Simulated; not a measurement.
# ZnO (P6_3mc): V_O, q = +1, part 2 of 3

One charge state (+1) of a vacancy in ZnO (P6_3mc), run in a cell of 128 host atoms with 1 O taken out.

Plane-wave PAW DFT, PBEsol and HSE06 form with 0.375 exact exchange; relaxation and single points of a defect supercell at fixed charge in a uniform background.

So far: Starting point; Relaxing the atoms, PBEsol.

**3. Single point on the relaxed structure**

Level of this step: plane-wave PAW DFT, PBEsol; single point of a supercell at fixed charge in a uniform background.

The relaxed structure is kept and the sampling changed to a 2×2×2 shifted mesh. This run also reports how far each state near the gap is spread, and the spin density at the nuclei.

The sampling is now a 2×2×2 shifted mesh.

qp1_M1.semi/input.yaml

```yaml
crystal:
  checkpoint: "../qp1_M1.relax.run"
  host: checkpoint
total_charge: 1
basis:
  ecutwfc: 420
  xc_grid: 2
hamiltonian:
  xc: pbesol
kpoints:
  mp_grid: { grid: [2, 2, 2], shift: [0.5, 0.5, 0.5] }
magnetization:
  spin_polarized: true
  initial_magnetization: 1
  spin_locking: { lock_magnetization: hard }
scf:
  occupations: { method: fixed }
  max_iter: 60
output:
  forces: true
  charged_corrections:
    epsilon: [5.35, 5.35, 5.38]
    static_epsilon: [10.39, 10.39, 11.4]
    defect_position: [0.553438, 0.386771, 0.5]
  eigenvalues: true
  eigenstates: { localisation: true }
  populations: true
  efg: {}
  write_density: true
  write_potential: true
  volumetric_format: npy
checkpoint:
  read: "../qp1_M1.relax.run"
  write: "../qp1_M1.semi.run"
  compress: false
  write_wavefunctions: false
  write_every: 100000
```

Run with:

```bash
dft run input.yaml --threads 10 --pin off --max-ram 65945MiB --backend cuda --events-out ev --progress --plain --runs-dir out
```

Numbers of over 12 decimals in the logs are rounded to 6 here.

Output:

```text
[...]
crystal.checkpoint: the structure is that of <dir>, a `relax` run, at its step 5: its result, under pbesol at a charge of 1 e; 127 atoms read, 0 with a starting moment; crystal.structure_sha256 for this input is
[...]
GPU FFT provider: cuFFT
GPU libraries: cuBLAS 13.8.2, cuFFT 12.4.0, cuSOLVER 12.3.4
Crystal: 127 atoms, lattice volume = 1528.572 Å³
Basis set: ecut = 420 eV, 29931 PW (Γ), exchange–correlation on 216×216×180 points (8 copies of the dense FFT grid, shifted against one another)
Bands: 700, of which v1, the nominal top of the filled ones, is band 573 counted from 1 (572 counted from 0)
Symmetry: 1 space group operations
[...]
k-points: 4 of 8 (time reversal used)
[...]
Stability of the state it starts from, as read at its close in the collinear treatment: not read negative (Ritz values of 1 − χ₀K, real part plus size of imaginary part, from 0.98 to 1.6, by its mixing steps under no symmetry); [...]
Starting moments: Σ|m| = 1 μB on 127 of 127 sites; this step starts from the density that it was given
[...]
GPU buffer pool allocated for 1049760 grid points (all kernels)
[...]
iter 1 solved again at ethr=9.77e-7 eV; its pass at ethr=3.10e-3 eV (dr2=1.12e-2 eV) is discarded
[...]
SCF iter   8: F=-245341.486508 eV  HF=-245341.486508 eV  |F-HF|=2.82e-9  |Δ(HF+E_count)|=   1.08e-7  Δρ=7.79e-7 (↑6.88e-7 ↓7.79e-7)  dr2=3.29e-8  dr2_m=1.12e-9  M=1.000 μB ∫|m|=1.037 μB  ethr=8.73e-12  ⟨swp⟩=19.0  Hψ=54513  notcnv=0
SCF 1 converged in 8 iterations: F = -245341.486508 eV  dr2 = 3.29e-8
[...]
SCF converged after 8 iterations
[...]
Magnetization: 1.0000 μB (573.0000 up, 572.0000 down)
Absolute magnetization: 1.0497 μB (∫|ρ↑−ρ↓|, with the PAW one-centre terms)
[...]
Per-site moments (μB) at R_I (Å): [(0.000400773, 0.811653), (0.000430251, 0.811550), (0.000438925, 0.811232), [... 124 left out ...]
Free energy (F): -245341.486508 eV
[...]
Internal energy: -245341.486508 eV  (E = F + TS)
E sigma→0 (E₀):  -245341.486508 eV
Fermi energy:    7.807963 (↑ 7.808440, ↓ 6.937042) eV
[...]
--- Forces (eV/Å), atoms counted from 1 ---
  atom   1  Zn    -0.00767878    -0.01285373    -0.00726868
  atom   2  Zn     0.01733597    -0.01428784    -0.00811863
  [... 5 atoms left out ...]
  atom   8  Zn     0.00274757    -0.07756402     0.02451202
  [... 6 atoms left out ...]
  atom  15  O     -0.00110370     0.02317579     0.02737874
  [... 4 atoms left out ...]
  atom  20  Zn    -0.00162531     0.00060471    -0.08071069
  [... 57 atoms left out ...]
  atom  78  O     -0.00593401     0.01980199    -0.03415025
  [... 7 atoms left out ...]
  atom  86  Zn    -0.05545219     0.03264955     0.01828988
  [... 5 atoms left out ...]
  atom  92  O      0.02238192    -0.01310363     0.02494956
  atom  93  O     -0.02078501    -0.01070238     0.02713094
  [... 1 atom left out ...]
  atom  95  O      0.00766042    -0.00455815    -0.03584939
  [... 20 atoms left out ...]
  atom 116  Zn     0.06846619     0.03740074     0.02456858
  [... 9 atoms left out ...]
  atom 126  O     -0.02000380    -0.00492029    -0.03377718
  [... 1 atom left out ...]
  max |Σ_I F_I| component: 1.48e-5 eV/Å
--- PAW observables at the nuclei: V_zz in 10²¹ V/m², potentials from the cell's mean, atoms counted from 1 ---
  [... 14 lines on atoms farther from the defect left out ...]
  atom   8  Zn V_zz =   +13.128366   η = 0.0554   by run symmetry: allowed
            electrostatic potential = -3943.889856 V   contact ρ = 166261.549008 e/Å³   contact ρ_s (e/Å³): all electrons +1.514003, valence +1.499216
  [... 12 lines on atoms farther from the defect left out ...]
  atom  15  O  V_zz =    +1.407823   η = 0.0494   by run symmetry: allowed
[...]
atom  20  Zn V_zz =   +13.956867   η = 0.0006   by run symmetry: allowed
[...]
atom  78  O  V_zz =    +1.136941   η = 0.5265   by run symmetry: allowed
[...]
atom  86  Zn V_zz =   +13.341577   η = 0.0536   by run symmetry: allowed
[...]
atom  92  O  V_zz =    +1.405646   η = 0.0192   by run symmetry: allowed
[...]
atom  93  O  V_zz =    +1.407852   η = 0.0482   by run symmetry: allowed
[...]
atom  95  O  V_zz =    +1.107255   η = 0.6447   by run symmetry: allowed
[...]
atom 116  Zn V_zz =   +13.125573   η = 0.0554   by run symmetry: allowed
[...]
atom 126  O  V_zz =    +1.137408   η = 0.5271   by run symmetry: allowed
[...]
F Makov-Payne    = n/a  (the rows are of the electrons' constant alone; dft place-levels tells what screens the charge)
[...]
--- Band table (eV; the first three rows and the last of 8) ---
[...]
[... further k-points left out ...]
--- Löwdin populations: 127 sites ---
  site symbol       q [e]    m [muB]
     0     Zn     10.5796     0.0016
     1     Zn     10.5798     0.0016
  [... 5 atoms left out ...]
     7     Zn     10.7128     0.0881
  [... 6 atoms left out ...]
    14      O      7.2296     0.0232
  [... 4 atoms left out ...]
    19     Zn     10.7039     0.0765
  [... 57 atoms left out ...]
    77      O      7.2297     0.0228
  [... 7 atoms left out ...]
    85     Zn     10.7102     0.0852
  [... 5 atoms left out ...]
    91      O      7.2295     0.0232
    92      O      7.2296     0.0233
  [... 1 atom left out ...]
    94      O      7.2297     0.0225
  [... 20 atoms left out ...]
   115     Zn     10.7129     0.0881
  [... 9 atoms left out ...]
   125      O      7.2297     0.0228
  [... 1 atom left out ...]
  spilling = 0.010095 (of n_electrons = 1145.000000)
```

It took 32 s on 1 × NVIDIA H100 80GB HBM3 with 10 threads of AMD EPYC 7R13 (Zen 3), shared host; peak memory 5.1 GiB.

Under PBEsol at a 2×2×2 shifted mesh the largest force component on this structure is 0.08 eV/Å.

States next to the filling edge at the first k-point, on the run's own zero (eigenstates.tsv). The participation number counts the atoms that a state is spread over, of 127; bands count from 0.

| spin | band | energy (eV) | occupation | participation | largest share on | share |
| --- | --- | --- | --- | --- | --- | --- |
| down | 566 | 6.563 | 1.00 | 89.1 | O13 | 0.02 |
| down | 567 | 6.618 | 1.00 | 72.9 | O47 | 0.03 |
| down | 568 | 6.708 | 1.00 | 86.8 | O58 | 0.03 |
| down | 569 | 6.757 | 1.00 | 92.4 | O47 | 0.02 |
| down | 570 | 6.777 | 1.00 | 68.3 | O122 | 0.03 |
| down | 571 | 6.858 | 1.00 | 70.2 | O121 | 0.03 |
| down | 572 | 8.181 | 0.00 | 20.3 | Zn8 | 0.11 |
| down | 573 | 8.842 | 0.00 | 110.6 | Zn86 | 0.01 |
| down | 574 | 9.207 | 0.00 | 83.3 | Zn20 | 0.04 |
| down | 575 | 9.759 | 0.00 | 95.4 | Zn8 | 0.03 |
| down | 576 | 9.959 | 0.00 | 97.9 | O58 | 0.02 |
| up | 567 | 6.614 | 1.00 | 72.7 | O47 | 0.03 |
| up | 568 | 6.701 | 1.00 | 85.8 | O58 | 0.03 |
| up | 569 | 6.753 | 1.00 | 92.1 | O47 | 0.02 |
| up | 570 | 6.771 | 1.00 | 67.8 | O122 | 0.03 |
| up | 571 | 6.854 | 1.00 | 69.7 | O121 | 0.03 |
| up | 572 | 7.808 | 1.00 | 16.6 | Zn8 | 0.12 |
| up | 573 | 8.827 | 0.00 | 110.5 | Zn86 | 0.02 |
| up | 574 | 9.120 | 0.00 | 95.9 | Zn20 | 0.03 |
| up | 575 | 9.717 | 0.00 | 84.1 | Zn8 | 0.04 |
| up | 576 | 9.943 | 0.00 | 95.9 | O58 | 0.02 |
| up | 577 | 10.014 | 0.00 | 98.4 | Zn86 | 0.03 |

Löwdin populations of the atoms near the centre, and their excess over far atoms of the same element, which can also hold differences between inequivalent host sites (the log counts sites from 0):

| atom | distance from the centre (Å) | electrons | excess |
| --- | --- | --- | --- |
| Zn8 | 2.11 | 10.713 | 0.132 |
| Zn116 | 2.11 | 10.713 | 0.132 |
| Zn86 | 2.12 | 10.710 | 0.129 |
| Zn20 | 2.14 | 10.704 | 0.123 |
| O95 | 3.20 | 7.230 | -0.004 |
| O15 | 3.20 | 7.230 | -0.004 |
| O92 | 3.20 | 7.230 | -0.005 |
| O78 | 3.20 | 7.230 | -0.004 |

The largest moments in the atoms' spheres: O93 0.02, O15 0.02, O92 0.02, O126 0.02, O78 0.02, O95 0.02 μB.

Contact couplings A = (2/3) μ0 ge μB gN μN ρs / (2S h), for each element's most abundant magnetic isotope:

| atom | isotope | distance from the centre (Å) | contact spin density (e/Å³) | A (MHz) |
| --- | --- | --- | --- | --- |
| Zn116 | 67Zn | 2.11 | 1.52 | 62.9 |
| Zn8 | 67Zn | 2.11 | 1.51 | 62.9 |
| Zn86 | 67Zn | 2.12 | 1.42 | 59.0 |
| Zn20 | 67Zn | 2.14 | 1.09 | 45.3 |
| O78 | 17O | 3.20 | 0.190 | -17.1 |
| O126 | 17O | 3.21 | 0.190 | -17.1 |
| O95 | 17O | 3.20 | 0.185 | -16.6 |
| O15 | 17O | 3.20 | 0.172 | -15.5 |
| O93 | 17O | 3.20 | 0.172 | -15.5 |
| O92 | 17O | 3.20 | 0.167 | -15.0 |

Spin density in the ab plane at fractional z = 0.500, through the centre, with atoms of Zn and O within 0.45 Å of it.

Values in units of 1e-2 e/Å³, 13 rows by 16 columns, each cell a mean:
```
0.0 0.0 0.0 0.0 0.1 0.0 0.0 0.0 0.0 0.0 0.0 0.0 0.1 0.0 0.0 0.0
0.1 0.1 0.0 0.0 0.0 0.0 0.0 0.0 0.1 0.1 0.0 0.0 0.1 0.0 0.0 0.0
0.0 0.0 0.0 0.0 0.0 0.0 0.0 0.1 0.0 0.0 0.0 0.0 0.0 0.0 0.0 0.0
0.0 0.0 0.0 0.0 0.0 0.0 0.0 0.0 0.1 0.0 0.0 0.0 0.0 0.0 0.0 0.0
0.1 0.0 0.0 0.0 0.1 0.1 0.0 0.0 0.2 0.0 0.0 0.0 0.1 0.0 0.0 0.0
0.0 0.0 0.0 0.0 0.0 0.0 0.0 0.0 0.1 0.0 0.0 0.0 0.0 0.0 0.0 0.0
0.0 0.0 0.0 0.0 0.0 0.0 0.0 0.2 1.0 0.9 0.2 0.0 0.1 0.1 0.0 0.0
0.1 0.1 0.0 0.0 0.2 0.0 0.1 1.1 2.9 2.9 1.2 1.2 1.6 0.2 0.0 0.0
0.0 0.0 0.0 0.0 0.0 0.0 0.2 1.2 2.7 2.6 1.1 0.2 0.0 0.0 0.0 0.0
0.0 0.0 0.0 0.0 0.0 0.0 0.1 0.6 0.5 0.5 0.2 0.0 0.0 0.0 0.0 0.0
0.2 0.0 0.0 0.0 0.0 0.1 0.0 0.3 2.5 0.0 0.0 0.0 0.1 0.0 0.0 0.0
0.0 0.0 0.0 0.0 0.1 0.1 0.1 0.2 0.3 0.0 0.0 0.0 0.1 0.1 0.1 0.0
0.0 0.0 0.0 0.1 0.0 0.0 0.0 0.0 0.0 0.0 0.0 0.0 0.0 0.0 0.0 0.0
```
Columns run along a (15.4 Å), rows up along b (15.4 Å). Atoms in or near the plane, at fractional coordinates: Zn at (0.21, 0.04), Zn at (0.45, 0.28), Zn at (0.17, 0.33), Zn at (0.42, 0.08), O at (0.05, 0.39), O at (0.30, 0.14), O at (0.01, 0.18), O at (0.26, 0.43), Zn at (0.21, 0.54), Zn at (0.46, 0.79), Zn at (0.17, 0.83), Zn at (0.42, 0.58), O at (0.05, 0.89), O at (0.30, 0.64) and more.

Electrostatic potential energy in the ab plane at fractional z = 0.500, through the centre, with atoms of Zn and O within 0.45 Å of it. With pseudopotentials it is smooth inside the atoms' cores, unlike the true potential.

Ten even steps from '0' (-37 eV) to '9' (12 eV), each cell a mean:
```
9999999988657999999999999999988766899999999
9767999997101799999999966899999400399999999
7101687667656999999999400387667755899999999
8646841014899999997667755763003799999998766
4899852126999999973002699973124899999985101
6999998889999999973124899998889999999985212
5689999999999999998876579999999999999999877
0059999999997679999950028999999998668999982
4689999999960028865775579999999982005876676
9999999866775577310269999999976676458620138
9999998410269998421379999999620138999621258
9999998421379999888899999999631258999988899
9999999887657999999999999999987766899999999
9767999997101799999999999999999400499999999
7101687668546999999999999998767645899999999
7646841015899999998778999984102589999998766
5899852136999999962014899984112699999985101
6999998889999999852014899998778999999985212
6699999999999999987676579999999999999999877
0059999999997579999960018999999998668999982
4689999999961017866775579999999982005876676
9999999866675577410269999999976676458620148
9999998410259998411379999999620138999621258
9999998421379999877899999999621258999987899
```
Columns run along a (15.4 Å; values clipped at the 3rd and 97th percentile), rows up along b (15.4 Å). Atoms in or near the plane, at fractional coordinates: Zn at (0.21, 0.04), Zn at (0.45, 0.28), Zn at (0.17, 0.33), Zn at (0.42, 0.08), O at (0.05, 0.39), O at (0.30, 0.14), O at (0.01, 0.18), O at (0.26, 0.43), Zn at (0.21, 0.54), Zn at (0.46, 0.79), Zn at (0.17, 0.83), Zn at (0.42, 0.58), O at (0.05, 0.89), O at (0.30, 0.64) and more.

Valence density in the ab plane at fractional z = 0.500, through the centre, with atoms of Zn and O within 0.45 Å of it. It is the smooth field of the valence electrons, not physical close to the nuclei.

Values in e/Å³, 13 rows by 16 columns, each cell a mean:
```
 0  0  0  1  3  0  0  0  0  0  0  1  3  0  0  0
 3  2  4  2  1  0  0  0  3  2  4  2  1  0  0  0
 1  0  7  2  0  0  1 12  1  0  7  2  0  0  1 12
 2  0  0  0  0  0  0  1  2  0  0  0  0  0  0  1
 3  0  0  0  3  2  1  1  3  0  0  0  3  2  1  1
 0  0  1  9  1  1 10  2  0  0  1  9  1  1 10  2
 0  0  0  4  1  0  0  0  0  0  0  4  1  0  0  0
 2  2  0  1  4  0  0  0  0  0  0  1  4  0  0  0
 1  1 10  2  0  0  0  2  0  0  8  4  0  0  0  3
 0  0  0  0  0  0  1 10  0  0  1  0  0  0  1  9
 4  0  0  0  1  1  0  1  4  0  0  0  1  1  0  1
 0  0  0  1  2  2  8  2  0  0  0  1  2  2  9  2
 0  0  1 12  0  0  3  1  0  0  1 12  0  0  2  1
```
Columns run along a (15.4 Å), rows up along b (15.4 Å). Atoms in or near the plane, at fractional coordinates: Zn at (0.21, 0.04), Zn at (0.45, 0.28), Zn at (0.17, 0.33), Zn at (0.42, 0.08), O at (0.05, 0.39), O at (0.30, 0.14), O at (0.01, 0.18), O at (0.26, 0.43), Zn at (0.21, 0.54), Zn at (0.46, 0.79), Zn at (0.17, 0.83), Zn at (0.42, 0.58), O at (0.05, 0.89), O at (0.30, 0.64) and more.

**4. Relaxing the atoms, HSE06 form with 0.375 exact exchange**

A change of functional changes the forces, most of all where a carrier localises, so the structure is relaxed again under HSE06 form with 0.375 exact exchange.

The sampling is now the zone centre alone.

qp1_M1.hrelax/input.yaml

```yaml
crystal:
  checkpoint: "../qp1_M1.relax.run"
  host: checkpoint
total_charge: 1
basis:
  ecutwfc: 420
  xc_grid: 2
hamiltonian:
  xc: { preset: hse06, exx: 0.375 }
kpoints:
  mp_grid: { grid: [1, 1, 1] }
magnetization:
  spin_polarized: true
  initial_magnetization: 1
  spin_locking: { lock_magnetization: hard }
scf:
  occupations: { method: fixed }
  max_iter: 60
output:
  forces: true
  charged_corrections:
    epsilon: [5.35, 5.35, 5.38]
    static_epsilon: [10.39, 10.39, 11.4]
    defect_position: [0.553438, 0.386771, 0.5]
relax:
  f_tol: 0.02
  max_steps: 40
  escape_saddle: false
checkpoint:
  read: "../qp1_M1.relax.run"
  write: "../qp1_M1.hrelax.run"
  compress: false
  write_wavefunctions: true
  write_every: 100000
```

Output:

```text
[...]
Warning: checkpoint.read: hamiltonian.xc differs: saved pbesol, current {"exchange":"pbe","correlation":"pbe","exx":{"coeff":0.375,"omega":0.207870}}; the SCF iterates under this deck's functional from the saved state
[...]
davidson cushion auto → on  (no smearing: the cushion is to keep the highest requested band from converging to the state above it; pin scf.eigensolver.cushion to override)
[...]
GPU FFT provider: cuFFT
GPU libraries: cuBLAS 13.8.2, cuFFT 12.4.0, cuSOLVER 12.3.4
Crystal: 127 atoms, lattice volume = 1528.572 Å³
Basis set: ecut = 420 eV, 29931 PW (Γ), exchange–correlation on 216×216×180 points (8 copies of the dense FFT grid, shifted against one another)
Bands: 700, of which v1, the nominal top of the filled ones, is band 573 counted from 1 (572 counted from 0)
Symmetry: 1 space group operations
[...]
k-points: 1
[...]
--- Relaxed structure (4 steps of the walk, 4 accepted, 0 SCFs on fresh bases) ---
  F+E_penalty+E_count = -248188.84157233 eV   max|allowed force component| = 9.622e-3 eV/Å
  atoms:
    - { symbol: Zn, position: [0.207143, 0.039986, -0.001917] }
    - { symbol: Zn, position: [0.207003, 0.291825, 0.250293] }
[...]
- { symbol: Zn, position: [0.403716, 0.328471, 0.226281] }
[...]
- { symbol: O, position: [0.261055, 0.178086, 0.249082] }
[...]
- { symbol: Zn, position: [0.445327, 0.278690, 0.500120] }
[...]
- { symbol: O, position: [0.511656, 0.428496, 0.250218] }
    [... 7 atoms left out ...]
    - { symbol: Zn, position: [0.677909, 0.328226, 0.500121] }
    [... 5 atoms left out ...]
    - { symbol: O, position: [0.511868, 0.178005, 0.500121] }
    - { symbol: O, position: [0.512094, 0.429125, 0.751160] }
    [... 1 atom left out ...]
    - { symbol: O, position: [0.761603, 0.428381, 0.500121] }
    [... 20 atoms left out ...]
    - { symbol: Zn, position: [0.677556, 0.602311, 0.773960] }
    [... 9 atoms left out ...]
    - { symbol: O, position: [0.761559, 0.678399, 0.750024] }
    [... 1 atom left out ...]
[key lines of the parts left out:]
Magnetization: 1.0000 μB (573.0000 up, 572.0000 down)
Free energy (F): -248188.841572 eV
Fermi energy:    7.193270 (↑ 7.193270, ↓ 5.182831) eV
```

Elapsed: 93 s, on 1 × NVIDIA H100 80GB HBM3 with 10 threads; peak memory 4 GiB; 4.9 min of CPU time.

Step by step:

| step | energy less that of the first step (eV) | largest force component (eV/Å) |
| --- | --- | --- |
| 1 | 0.0000 | 0.2740 |
| 2 | -0.0205 | 0.1620 |
| 3 | -0.0331 | 0.0399 |
| 4 | -0.0341 | 0.0096 |

The atoms that moved most (Å):

| atom | dx | dy | dz | length |
| --- | --- | --- | --- | --- |
| Zn20 | 0.001 | 0.000 | -0.122 | 0.122 |
| Zn116 | 0.046 | 0.027 | 0.023 | 0.058 |
| Zn8 | -0.001 | -0.053 | 0.023 | 0.058 |
| Zn86 | -0.041 | 0.024 | 0.024 | 0.053 |
| Zn23 | -0.015 | 0.009 | -0.024 | 0.029 |
| Zn24 | 0.009 | 0.007 | -0.020 | 0.023 |
| Zn5 | -0.002 | -0.012 | -0.020 | 0.023 |
| O92 | -0.005 | 0.003 | -0.019 | 0.020 |

The largest force component ends at 0.0096 eV/Å, within the tolerance of 0.02 eV/Å. The energy fell by 0.03 eV.

Neighbours of the ideal centre at the end:

| atom | distance (Å) |
| --- | --- |
| Zn8 | 2.167 |
| Zn116 | 2.168 |
| Zn86 | 2.172 |
| Zn20 | 2.259 |
| O95 | 3.212 |
| O78 | 3.213 |
| O126 | 3.214 |
| O15 | 3.221 |
| O93 | 3.222 |
| O92 | 3.223 |
| Zn112 | 3.239 |
| O12 | 3.246 |
| O120 | 3.247 |
| O11 | 3.248 |
| O73 | 3.248 |
| O91 | 3.249 |

(Continued in part 3 of 3.)

[Logs are printed without paths, hosts, clocks, repeated set-up lines and the standing remarks that a program may print on its own settings, such as how far it seeks lower states.]

[Hosts, paths, dates, database ids (printed as entryN), source tags and the programs' standing remarks are cut or masked in the printed files.]

[A defect's name tells the site on which it was built; relaxed atoms can leave that site.]

[For some hosts the program warned that the k-mesh of the response run may be too coarse for force constants and the static dielectric constant; such warnings are not shown here.]
